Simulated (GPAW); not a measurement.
# How the functional moves the magnetism of Fe3Ge

Two starts of Fe3Ge are run at each set of the functional. What moves?

Main program and level: GPAW 26.7.0; several functionals; plane waves with GPAW's PAW setups, scalar-relativistic.

**1. The structure**

The structure is cubic, space group Pm-3m (No. 221). The conventional cell has a = 3.661 Å, b = 3.661 Å, c = 3.661 Å, α = 90.00°, β = 90.00°, γ = 90.00°. Fe has 4 Ge at 2.59 Å and 8 Fe at 2.59 Å nearest. Nearest to Ge lie 12 Fe at 2.59 Å. Farther neighbours are not listed.

Coordinates:

```
Fe Ge
1.0
     3.66050    0.00000    0.00000
     0.00000    3.66050    0.00000
     0.00000    0.00000    3.66050
Fe Ge
3 1
Direct
  0.00000 0.50000 0.50000
  0.50000 0.50000 0.00000
  0.50000 0.00000 0.50000
  0.00000 0.00000 0.00000
```

The cell comes from a database of computed structures and need not be the stable phase.

**2. Set 1 (LDA), start ferro +++**

Each set takes another functional on the same cell and mesh.

File order1.py:

```python
import json
import numpy as np
from ase import Atoms
from ase.parallel import paropen, parprint
from gpaw import GPAW

atoms = Atoms(['Fe', 'Fe', 'Fe', 'Ge'],
    cell=[[3.66050052, 0.0, 0.0],
         [0.0, 3.66050052, 0.0],
         [0.0, 0.0, 3.66050052]],
    scaled_positions=[[0.0, 0.5, 0.5],
         [0.5, 0.5, 0.0],
         [0.5, 0.0, 0.5],
         [0.0, 0.0, 0.0]],
    pbc=True,
    magmoms=[2.8, 2.8, 2.8, 0.0])
atoms.calc = GPAW(mode={'name': 'pw', 'ecut': 550},
    xc='LDA',
    kpts={'size': (8, 8, 8), 'gamma': True},
    occupations={'name': 'fermi-dirac', 'width': 0.05},
    convergence={'density': 0.001, 'energy': 1e-05},
    maxiter=200,
    symmetry={'tolerance': 1e-4},
    txt='order1.txt')
e = atoms.get_potential_energy(force_consistent=True)
res = {'free_energy': e, 'energy_sigma0': atoms.get_potential_energy(), 'fermi_energy': atoms.calc.get_fermi_level()}
res['moments'] = atoms.get_magnetic_moments().tolist()
res['total'] = atoms.get_magnetic_moment()
parprint('site moments (muB):', np.round(res['moments'], 3))
parprint(f"total moment: {res['total']:.3f} muB")
parprint(f'free energy: {e:.6f} eV')
atoms.calc.write('order1.gpw')
with paropen('results.json', 'w') as f:
    json.dump(res, f)
```

The run is started by

```sh
$ OMP_NUM_THREADS=1 mpirun -n 2 gpaw python order1.py > order1.log
```

What it wrote:

```text
site moments (muB): [ 2.1    2.1    2.1   -0.067]
total moment: 6.302 muB
free energy: -35.828887 eV

--- order1.txt ---
Input parameters:
  mode=PW(ecut=550),
  convergence={'density': 0.001, 'energy': 1e-05},
  kpts=MonkhorstPack(size=(8, 8, 8), gamma=True),
  maxiter=200,
  occupations=Occupations(name='fermi-dirac', width=0.05),
  symmetry=Symmetry(tolerance=0.0001),
  xc=XC(name='LDA')

Diagonalizing LCAO Hamiltonian
Converting LCAO to pw mode
   .--------.
  /|        |
 * |        |
 |Fe        |
 | .-Fe-----.
 |/    Fe  /
 Ge-------*

Atoms  # Å, Bohr magnetons
|   | symbol |        x |        y |        z |    initial magnetic moments |
|---|--------|----------|----------|----------|-----------------------------|
| 0 |     Fe | 0.000000 | 1.830250 | 1.830250 | ( 0.0000,  0.0000,  2.8000) |
| 1 |     Fe | 1.830250 | 1.830250 | 0.000000 | ( 0.0000,  0.0000,  2.8000) |
| 2 |     Fe | 1.830250 | 0.000000 | 1.830250 | ( 0.0000,  0.0000,  2.8000) |
| 3 |     Ge | 0.000000 | 0.000000 | 0.000000 | ( 0.0000,  0.0000,  0.0000) |

Unit cell  # Å
| periodic |        x |        y |        z |  lengths |    angles |
|----------|----------|----------|----------|----------|-----------|
|      yes | 3.660501 | 0.000000 | 0.000000 | 3.660501 | 90.000000 |
|      yes | 0.000000 | 3.660501 | 0.000000 | 3.660501 | 90.000000 |
|      yes | 0.000000 | 0.000000 | 3.660501 | 3.660501 | 90.000000 |

Number of symmetries: 48

BZ-sampling:
  Number of BZ points: 512
  Number of IBZ points: 35

  Monkhorst-Pack size: [8, 8, 8]
  Monkhorst-Pack shift: [0.0625, 0.0625, 0.0625]

Plane wave coefficients: 1472
Cutoff: 550.0 eV

Spin-components: 2 (collinear spins)
Bands:           26
Projectors:      23
Spin-degeneracy: 1
Datatype:        complex128

Parallelization:
  kpt:    2
  domain: 1
  band:   1

Density:
  Valence electrons: 28.0
  Components: 2
  Grid points: [20 20 20]
  Charge: 0.0  # |e|

Potential:
  Grid points: [20 20 20]

[... setups left out ...]
Reference energy: -160691.635826  # eV

eigensolver:
  PPCG
  Converge bands: occupied
  niter=2

density mixing:
  MSR1-Mixer
  Pratt-step length: 0.05
  Maximum mixing coefficient: 0.75
  Old densities: 10
  SVD Regularization: 0.005
  Good broyden scale: 1.0
  Trust region scale: 1.0
  Backstep threshold: 4.0
  History deletion threshold: 6.0
  Fourier metric: weight=20.0, sigma=0.015

occupation numbers:
  Fermi-Dirac:
    width: 0.0500  # eV

poisson solver:
  ecut: 4400.0  # eV

xc functional:
  name: None

convergence criteria:
- Maximum integral of absolute [dens]ity change: 0.001 electrons / valence electron
- Maximum [total energy] change in last 3 cyles: 1e-05 eV / valence electron
- Maximum integral of absolute [eigenst]ate change: 4e-08 eV^2 / valence electron
maximum number of iterations: 200

SCF iterations
|iter     |      energy | eigst |  dens |  magmom |
|---------|-------------|-------|-------|---------|
|iter:   1|       0s |  -35.772338 | +0.65 |       |  +8.4142|
|iter:   2|       1s |  -35.764120 | -1.39 | -0.96 |  +8.3260|
|iter:   3|       3s |  -35.821470 | -1.37 | -0.99 |  +7.2935|
|iter:   4|       4s |  -35.791156 | -2.03 | -1.25 |  +6.9103|
|iter:   5|       6s |  -35.810509 | -2.99 | -1.61 |  +6.6040|
|iter:   6|       7s |  -35.813938 | -3.02 | -1.90 |  +6.3032|
|iter:   7|       8s |  -35.814233 | -4.00 | -2.40 |  +6.2917|
|iter:   8|      10s |  -35.814270 | -4.60 | -2.81 |  +6.2997|
|iter:   9|      11s |  -35.814272c| -5.43 | -3.77c|  +6.3015|
|iter:  10|      12s |  -35.814271c| -5.72 | -4.18c|  +6.3023|
|iter:  11|      14s |  -35.814271c| -6.12 | -4.95c|  +6.3023|
|iter:  12|      15s |  -35.814271c| -6.51 | -5.65c|  +6.3024|
|iter:  13|      16s |  -35.814271c| -6.93 | -5.82c|  +6.3024|
|iter:  14|      17s |  -35.814271c| -7.24 | -6.43c|  +6.3024|
|iter:  15|      18s |  -35.814271c| -7.59c| -6.47c|  +6.3024|

Converged in 15 steps
Energy contributions relative to reference atoms: (reference = -160691.635826)

Energy contributions:
  Kinetic:          30.819563
  Coulomb:         -24.917133
  Zero:              0.100076
  External:          0.000000
  Xc:              -41.802161
  Entropy:          -0.029232
  Spinorbit:         0.000000
  ----------------------------
  Free energy:     -35.828887
  Extrapolated:    -35.814271

dipole moment: (-20.943885, -20.943885, -20.943885)  # |e|*Ang

Total magnetic moment: (0.000000, 0.000000, 6.302379)

Local magnetic moments
|        x |        y |         z |
|----------|----------|-----------|
| 0.000000 | 0.000000 |  2.099880 |  # Fe   0
| 0.000000 | 0.000000 |  2.099880 |  # Fe   1
| 0.000000 | 0.000000 |  2.099880 |  # Fe   2
| 0.000000 | 0.000000 | -0.066729 |  # Ge   3

Fermi level: 10.323
Eigenvalues  # (at kpt = [0.000, 0.000, 0.000])
| band index |      eig [eV] | occ [0-1] |      eig [eV] | occ [0-1] |
|------------|---------------|-----------|---------------|-----------|
|          0 |        -1.852 |     1.000 |        -1.723 |     1.000 |
|        ... |               |           |               |           |
|          7 |         8.357 |     1.000 |         9.251 |     1.000 |
|          8 |         8.357 |     1.000 |         9.251 |     1.000 |
|          9 |         8.357 |     1.000 |         9.251 |     1.000 |
|         10 |         9.115 |     1.000 |        10.405 |     0.164 |
|         11 |         9.115 |     1.000 |        10.405 |     0.164 |
|         12 |         9.121 |     1.000 |        10.405 |     0.164 |
|         13 |         9.121 |     1.000 |        11.475 |     0.000 |
|         14 |         9.121 |     1.000 |        11.475 |     0.000 |
|         15 |         9.762 |     1.000 |        11.791 |     0.000 |
|         16 |        10.101 |     0.988 |        12.094 |     0.000 |
|         17 |        10.101 |     0.988 |        12.094 |     0.000 |
|         18 |        10.101 |     0.988 |        12.094 |     0.000 |
|         19 |        13.292 |     0.000 |        14.313 |     0.000 |
|         20 |        16.983 |     0.000 |        18.071 |     0.000 |
|         21 |        16.983 |     0.000 |        18.071 |     0.000 |
|        ... |               |           |               |           |
|         25 |        18.619 |     0.000 |        20.403 |     0.000 |

No gap
No difference between direct/indirect transitions
```

Run time: 23 s. Hardware: 2 MPI ranks of Arm Neoverse V2, shared host; peak memory 0.39 GiB.

Spin moment in the augmentation sphere by atom:

```tsv
atom	spin moment in the augmentation sphere (μB)
Fe1	2.10
Fe2	2.10
Fe3	2.10
Ge4	-0.07
```

Numbers from this step:

```
magnetization : 6.302 μB
final state   : ferromagnetic
```

After 15 cycles the largest moment stands at 2.10 μB.

**3. Set 1 (LDA), start antiferro q=(0,1/2,1/2) +-+-+-**

The second start gives the energy difference between the two end states, the quantity that is followed from set to set. Its q is in fractions of the reciprocal vectors of the first run's cell.

File order2.py:

```python
import json
import numpy as np
from ase import Atoms
from ase.parallel import paropen, parprint
from gpaw import GPAW

atoms = Atoms(['Fe', 'Fe', 'Fe', 'Fe', 'Fe', 'Fe', 'Ge', 'Ge'],
    cell=[[3.66050052, 0.0, 0.0],
         [0.0, 7.32100104, 0.0],
         [0.0, 3.66050052, 3.66050052]],
    scaled_positions=[[0.0, 0.0, 0.5],
         [0.0, 0.5, 0.5],
         [0.5, 0.25, 0.0],
         [0.5, 0.75, 0.0],
         [0.5, 0.75, 0.5],
         [0.5, 0.25, 0.5],
         [0.0, 0.0, 0.0],
         [0.0, 0.5, 0.0]],
    pbc=True,
    magmoms=[2.8, -2.8, 2.8, -2.8, 2.8, -2.8, 0.0, 0.0])
atoms.calc = GPAW(mode={'name': 'pw', 'ecut': 550},
    xc='LDA',
    kpts={'size': (8, 4, 8), 'gamma': True},
    occupations={'name': 'fermi-dirac', 'width': 0.05},
    convergence={'density': 0.001, 'energy': 1e-05},
    maxiter=200,
    symmetry={'tolerance': 1e-4},
    txt='order2.txt')
e = atoms.get_potential_energy(force_consistent=True)
res = {'free_energy': e, 'energy_sigma0': atoms.get_potential_energy(), 'fermi_energy': atoms.calc.get_fermi_level()}
res['moments'] = atoms.get_magnetic_moments().tolist()
res['total'] = atoms.get_magnetic_moment()
parprint('site moments (muB):', np.round(res['moments'], 3))
parprint(f"total moment: {res['total']:.3f} muB")
parprint(f'free energy: {e:.6f} eV')
atoms.calc.write('order2.gpw')
with paropen('results.json', 'w') as f:
    json.dump(res, f)
```

The run is started by

```sh
$ OMP_NUM_THREADS=1 mpirun -n 2 gpaw python order2.py > order2.log
```

What it wrote:

```text
site moments (muB): [ 1.991 -1.991  1.846 -1.846  1.846 -1.846 -0.002  0.002]
total moment: -0.000 muB
free energy: -70.971447 eV

--- order2.txt ---
Input parameters:
  mode=PW(ecut=550),
  convergence={'density': 0.001, 'energy': 1e-05},
  kpts=MonkhorstPack(size=(8, 4, 8), gamma=True),
  maxiter=200,
  occupations=Occupations(name='fermi-dirac', width=0.05),
  symmetry=Symmetry(tolerance=0.0001),
  xc=XC(name='LDA')

Diagonalizing LCAO Hamiltonian
Converting LCAO to pw mode

                Fe
          Fe
              Fe
        Fe     Fe
         Ge
             Fe
       Ge

Atoms  # Å, Bohr magnetons
|   | symbol |        x |        y |        z |    initial magnetic moments |
|---|--------|----------|----------|----------|-----------------------------|
| 0 |     Fe | 0.000000 | 1.830250 | 1.830250 | ( 0.0000,  0.0000,  2.8000) |
| 1 |     Fe | 0.000000 | 5.490751 | 1.830250 | ( 0.0000,  0.0000, -2.8000) |
| 2 |     Fe | 1.830250 | 1.830250 | 0.000000 | ( 0.0000,  0.0000,  2.8000) |
| 3 |     Fe | 1.830250 | 5.490751 | 0.000000 | ( 0.0000,  0.0000, -2.8000) |
| 4 |     Fe | 1.830250 | 7.321001 | 1.830250 | ( 0.0000,  0.0000,  2.8000) |
| 5 |     Fe | 1.830250 | 3.660501 | 1.830250 | ( 0.0000,  0.0000, -2.8000) |
| 6 |     Ge | 0.000000 | 0.000000 | 0.000000 | ( 0.0000,  0.0000,  0.0000) |
| 7 |     Ge | 0.000000 | 3.660501 | 0.000000 | ( 0.0000,  0.0000,  0.0000) |

Number of symmetries: 2

BZ-sampling:
  Number of BZ points: 256
  Number of IBZ points: 90

  Monkhorst-Pack size: [8, 4, 8]
  Monkhorst-Pack shift: [0.0625, 0.125, 0.0625]

Plane wave coefficients: 2912
Cutoff: 550.0 eV

[...]
Energy contributions:
  Kinetic:          52.746016
  Coulomb:         -42.679114
  Zero:              0.205532
  External:          0.000000
  Xc:              -81.156535
  Entropy:          -0.087346
  Spinorbit:         0.000000
  ----------------------------
  Free energy:     -70.971447
  Extrapolated:    -70.927774

dipole moment: (-41.916712, -83.793298, -41.876726)  # |e|*Ang

Total magnetic moment: (0.000000, 0.000000, -0.000013)

Local magnetic moments
|        x |        y |         z |
|----------|----------|-----------|
| 0.000000 | 0.000000 |  1.990902 |  # Fe   0
| 0.000000 | 0.000000 | -1.990902 |  # Fe   1
| 0.000000 | 0.000000 |  1.846379 |  # Fe   2
| 0.000000 | 0.000000 | -1.846393 |  # Fe   3
| 0.000000 | 0.000000 |  1.846473 |  # Fe   4
| 0.000000 | 0.000000 | -1.846476 |  # Fe   5
| 0.000000 | 0.000000 | -0.001757 |  # Ge   6
| 0.000000 | 0.000000 |  0.001758 |  # Ge   7

Fermi level: 10.083
Eigenvalues  # (at kpt = [0.000, 0.000, 0.000])
| band index |      eig [eV] | occ [0-1] |      eig [eV] | occ [0-1] |
|------------|---------------|-----------|---------------|-----------|
|          0 |        -1.761 |     1.000 |        -1.761 |     1.000 |
|        ... |               |           |               |           |
|         20 |         8.979 |     1.000 |         8.979 |     1.000 |
|         21 |         9.096 |     1.000 |         9.096 |     1.000 |
|         22 |         9.203 |     1.000 |         9.203 |     1.000 |
|         23 |         9.206 |     1.000 |         9.206 |     1.000 |
[...]
|         33 |        11.056 |     0.000 |        11.056 |     0.000 |
|         34 |        11.137 |     0.000 |        11.137 |     0.000 |
|         35 |        11.316 |     0.000 |        11.316 |     0.000 |
|        ... |               |           |               |           |
|         37 |        12.050 |     0.000 |        12.050 |     0.000 |

No gap
No difference between direct/indirect transitions

[key lines of the parts left out:]
Converged in 27 steps
```

It took 6.5 min on 2 MPI ranks; peak memory 0.82 GiB; 13 min of CPU time.

Spin moment in the augmentation sphere by atom:

```tsv
atom	spin moment in the augmentation sphere (μB)
Fe1	1.99
Fe2	-1.99
Fe3	1.85
Fe4	-1.85
Fe5	1.85
Fe6	-1.85
Ge7	0.00
Ge8	0.00
```

Numbers from this step:

* magnetization: 0 μB
* final state: antiferromagnetic

This start lies +114.4 meV a seeded atom from the first; its largest moment is 1.99 μB.

**4. Set 2 (revPBE), start ferro +++**

order1.py is the script of step 2 with these lines changed:

```diff
@@ -17,3 +17,3 @@
 atoms.calc = GPAW(mode={'name': 'pw', 'ecut': 550},
-    xc='LDA',
+    xc='revPBE',
     kpts={'size': (8, 8, 8), 'gamma': True},
```

The run is started by

```sh
$ OMP_NUM_THREADS=1 mpirun -n 2 gpaw python order1.py > order1.log
```

What it wrote:

```text
site moments (muB): [ 2.227  2.227  2.227 -0.082]
total moment: 6.554 muB
free energy: -30.521538 eV

--- order1.txt ---
Input parameters:
  mode=PW(ecut=550),
  convergence={'density': 0.001, 'energy': 1e-05},
  kpts=MonkhorstPack(size=(8, 8, 8), gamma=True),
  maxiter=200,
  occupations=Occupations(name='fermi-dirac', width=0.05),
  symmetry=Symmetry(tolerance=0.0001),
  xc=XC(name='revPBE')

[...]
|         10 |         9.389 |     1.000 |        11.187 |     0.005 |
[...]
|         19 |        13.892 |     0.000 |        15.097 |     0.000 |
|         20 |        17.402 |     0.000 |        18.532 |     0.000 |
|         21 |        17.402 |     0.000 |        18.532 |     0.000 |
|        ... |               |           |               |           |
|         25 |        23.488 |     0.000 |        23.993 |     0.000 |

No gap
No difference between direct/indirect transitions

[key lines of the parts left out:]
Free energy:     -30.521538
Converged in 11 steps
dipole moment: (-20.763873, -20.763873, -20.763873)  # |e|*Ang
Fermi level: 10.922
```

Run time: 18 s. Hardware: 2 MPI ranks; peak memory 0.39 GiB; 37 s of CPU time.

This step gave:

```
magnetization  : 6.554 μB
final state    : ferromagnetic
largest moment : 2.227 μB
```

The largest moment moves by +0.13 μB from set 1, at 0.80 times its CPU time.

**5. Set 2 (revPBE), start antiferro q=(0,1/2,1/2) +-+-+-**

order2.py is the script of step 3 with these lines changed:

```diff
@@ -21,3 +21,3 @@
 atoms.calc = GPAW(mode={'name': 'pw', 'ecut': 550},
-    xc='LDA',
+    xc='revPBE',
     kpts={'size': (8, 4, 8), 'gamma': True},
```

The run is started by

```sh
$ OMP_NUM_THREADS=1 mpirun -n 2 gpaw python order2.py > order2.log
```

What it wrote:

```text
site moments (muB): [ 2.146 -2.146  2.065 -2.065  2.065 -2.065 -0.003  0.003]
total moment: 0.000 muB
free energy: -60.145801 eV

--- order2.txt ---
Input parameters:
  mode=PW(ecut=550),
  convergence={'density': 0.001, 'energy': 1e-05},
  kpts=MonkhorstPack(size=(8, 4, 8), gamma=True),
  maxiter=200,
  occupations=Occupations(name='fermi-dirac', width=0.05),
  symmetry=Symmetry(tolerance=0.0001),
[...]
|         23 |         9.655 |     1.000 |         9.655 |     1.000 |
[...]
|         33 |        11.660 |     0.000 |        11.660 |     0.000 |
|         34 |        11.693 |     0.000 |        11.693 |     0.000 |
|         35 |        11.873 |     0.000 |        11.873 |     0.000 |
|        ... |               |           |               |           |
|         37 |        12.656 |     0.000 |        12.656 |     0.000 |

No gap
No difference between direct/indirect transitions

[key lines of the parts left out:]
Free energy:     -60.145801
Converged in 22 steps
dipole moment: (-41.559009, -83.068101, -41.509205)  # |e|*Ang
Fermi level: 10.681
```

It took 5.4 min on 2 MPI ranks; peak memory 0.83 GiB; 11 min of CPU time.

Read from the output:

- magnetization: 0 μB
- final state: antiferromagnetic
- largest moment: 2.146 μB

This start lies +149.5 meV a seeded atom from the first, a change of +35.2 meV since set 1; its largest moment is 2.15 μB.

**6. Set 3 (PBE), start ferro +++**

order1.py is the script of step 4 with these lines changed:

```diff
@@ -17,3 +17,3 @@
 atoms.calc = GPAW(mode={'name': 'pw', 'ecut': 550},
-    xc='revPBE',
+    xc='PBE',
     kpts={'size': (8, 8, 8), 'gamma': True},
```

The run is started by

```sh
$ OMP_NUM_THREADS=1 mpirun -n 2 gpaw python order1.py > order1.log
```

What it wrote:

```text
site moments (muB): [ 2.203  2.203  2.203 -0.079]
total moment: 6.500 muB
free energy: -31.989789 eV

--- order1.txt ---
Input parameters:
  mode=PW(ecut=550),
  convergence={'density': 0.001, 'energy': 1e-05},
  kpts=MonkhorstPack(size=(8, 8, 8), gamma=True),
  maxiter=200,
  occupations=Occupations(name='fermi-dirac', width=0.05),
  symmetry=Symmetry(tolerance=0.0001),
  xc=XC(name='PBE')

[...]
|         10 |         9.330 |     1.000 |        11.050 |     0.009 |
[...]
|         19 |        13.765 |     0.000 |        14.943 |     0.000 |
|         20 |        17.330 |     0.000 |        18.442 |     0.000 |
|         21 |        17.330 |     0.000 |        18.442 |     0.000 |
|        ... |               |           |               |           |
|         25 |        23.392 |     0.000 |        23.900 |     0.000 |

No gap
No difference between direct/indirect transitions

[key lines of the parts left out:]
Free energy:     -31.989789
Converged in 11 steps
dipole moment: (-20.807824, -20.807824, -20.807824)  # |e|*Ang
Fermi level: 10.816
```

Run time: 18 s. Hardware: 2 MPI ranks; peak memory 0.4 GiB; 36 s of CPU time.

Read from the output:

```
magnetization  : 6.500 μB
final state    : ferromagnetic
largest moment : 2.203 μB
```

The largest moment moves by -0.02 μB from set 2, at 0.99 times its CPU time.

**7. Set 3 (PBE), start antiferro q=(0,1/2,1/2) +-+-+-**

order2.py is the script of step 5 with these lines changed:

```diff
@@ -21,3 +21,3 @@
 atoms.calc = GPAW(mode={'name': 'pw', 'ecut': 550},
-    xc='revPBE',
+    xc='PBE',
     kpts={'size': (8, 4, 8), 'gamma': True},
```

The run is started by

```sh
$ OMP_NUM_THREADS=1 mpirun -n 2 gpaw python order2.py > order2.log
```

What it wrote:

```text
site moments (muB): [ 2.116 -2.116  2.021 -2.021  2.021 -2.021 -0.003  0.003]
total moment: -0.000 muB
free energy: -63.115871 eV

--- order2.txt ---
Input parameters:
  mode=PW(ecut=550),
  convergence={'density': 0.001, 'energy': 1e-05},
  kpts=MonkhorstPack(size=(8, 4, 8), gamma=True),
  maxiter=200,
  occupations=Occupations(name='fermi-dirac', width=0.05),
  symmetry=Symmetry(tolerance=0.0001),
  xc=XC(name='PBE')
[...]
|         23 |         9.570 |     1.000 |         9.570 |     1.000 |
[...]
|         33 |        11.558 |     0.000 |        11.558 |     0.000 |
|         34 |        11.567 |     0.000 |        11.567 |     0.000 |
|         35 |        11.761 |     0.000 |        11.761 |     0.000 |
|        ... |               |           |               |           |
|         37 |        12.533 |     0.000 |        12.533 |     0.000 |

No gap
No difference between direct/indirect transitions


[key lines of the parts left out:]
Free energy:     -63.115871
Converged in 22 steps
dipole moment: (-41.646756, -83.245227, -41.598594)  # |e|*Ang
Fermi level: 10.571
```

Elapsed: 5.4 min, on 2 MPI ranks; peak memory 0.83 GiB; 11 min of CPU time.

This step gave:

| Quantity | Value |
| --- | --- |
| magnetization | 0 μB |
| final state | antiferromagnetic |
| largest moment | 2.116 μB |

This start lies +144.0 meV a seeded atom from the first, a change of -5.6 meV since set 2; its largest moment is 2.12 μB.

(Part 1 of 2 ends here.)

[Logs and program files are shortened in this print: banners, set-up blocks, solver, clock and traceback lines can be left out without a mark of their own.]

[Logs are printed without paths, hosts, clocks, repeated set-up lines and the standing remarks that a program may print on its own settings, such as how far it seeks lower states.]

[Hosts, paths, dates, database ids (printed as entryN), source tags and the programs' standing remarks are cut or masked in the printed files.]

[Where a cell is said to come from a database of computed structures, the database is the Materials Project.]
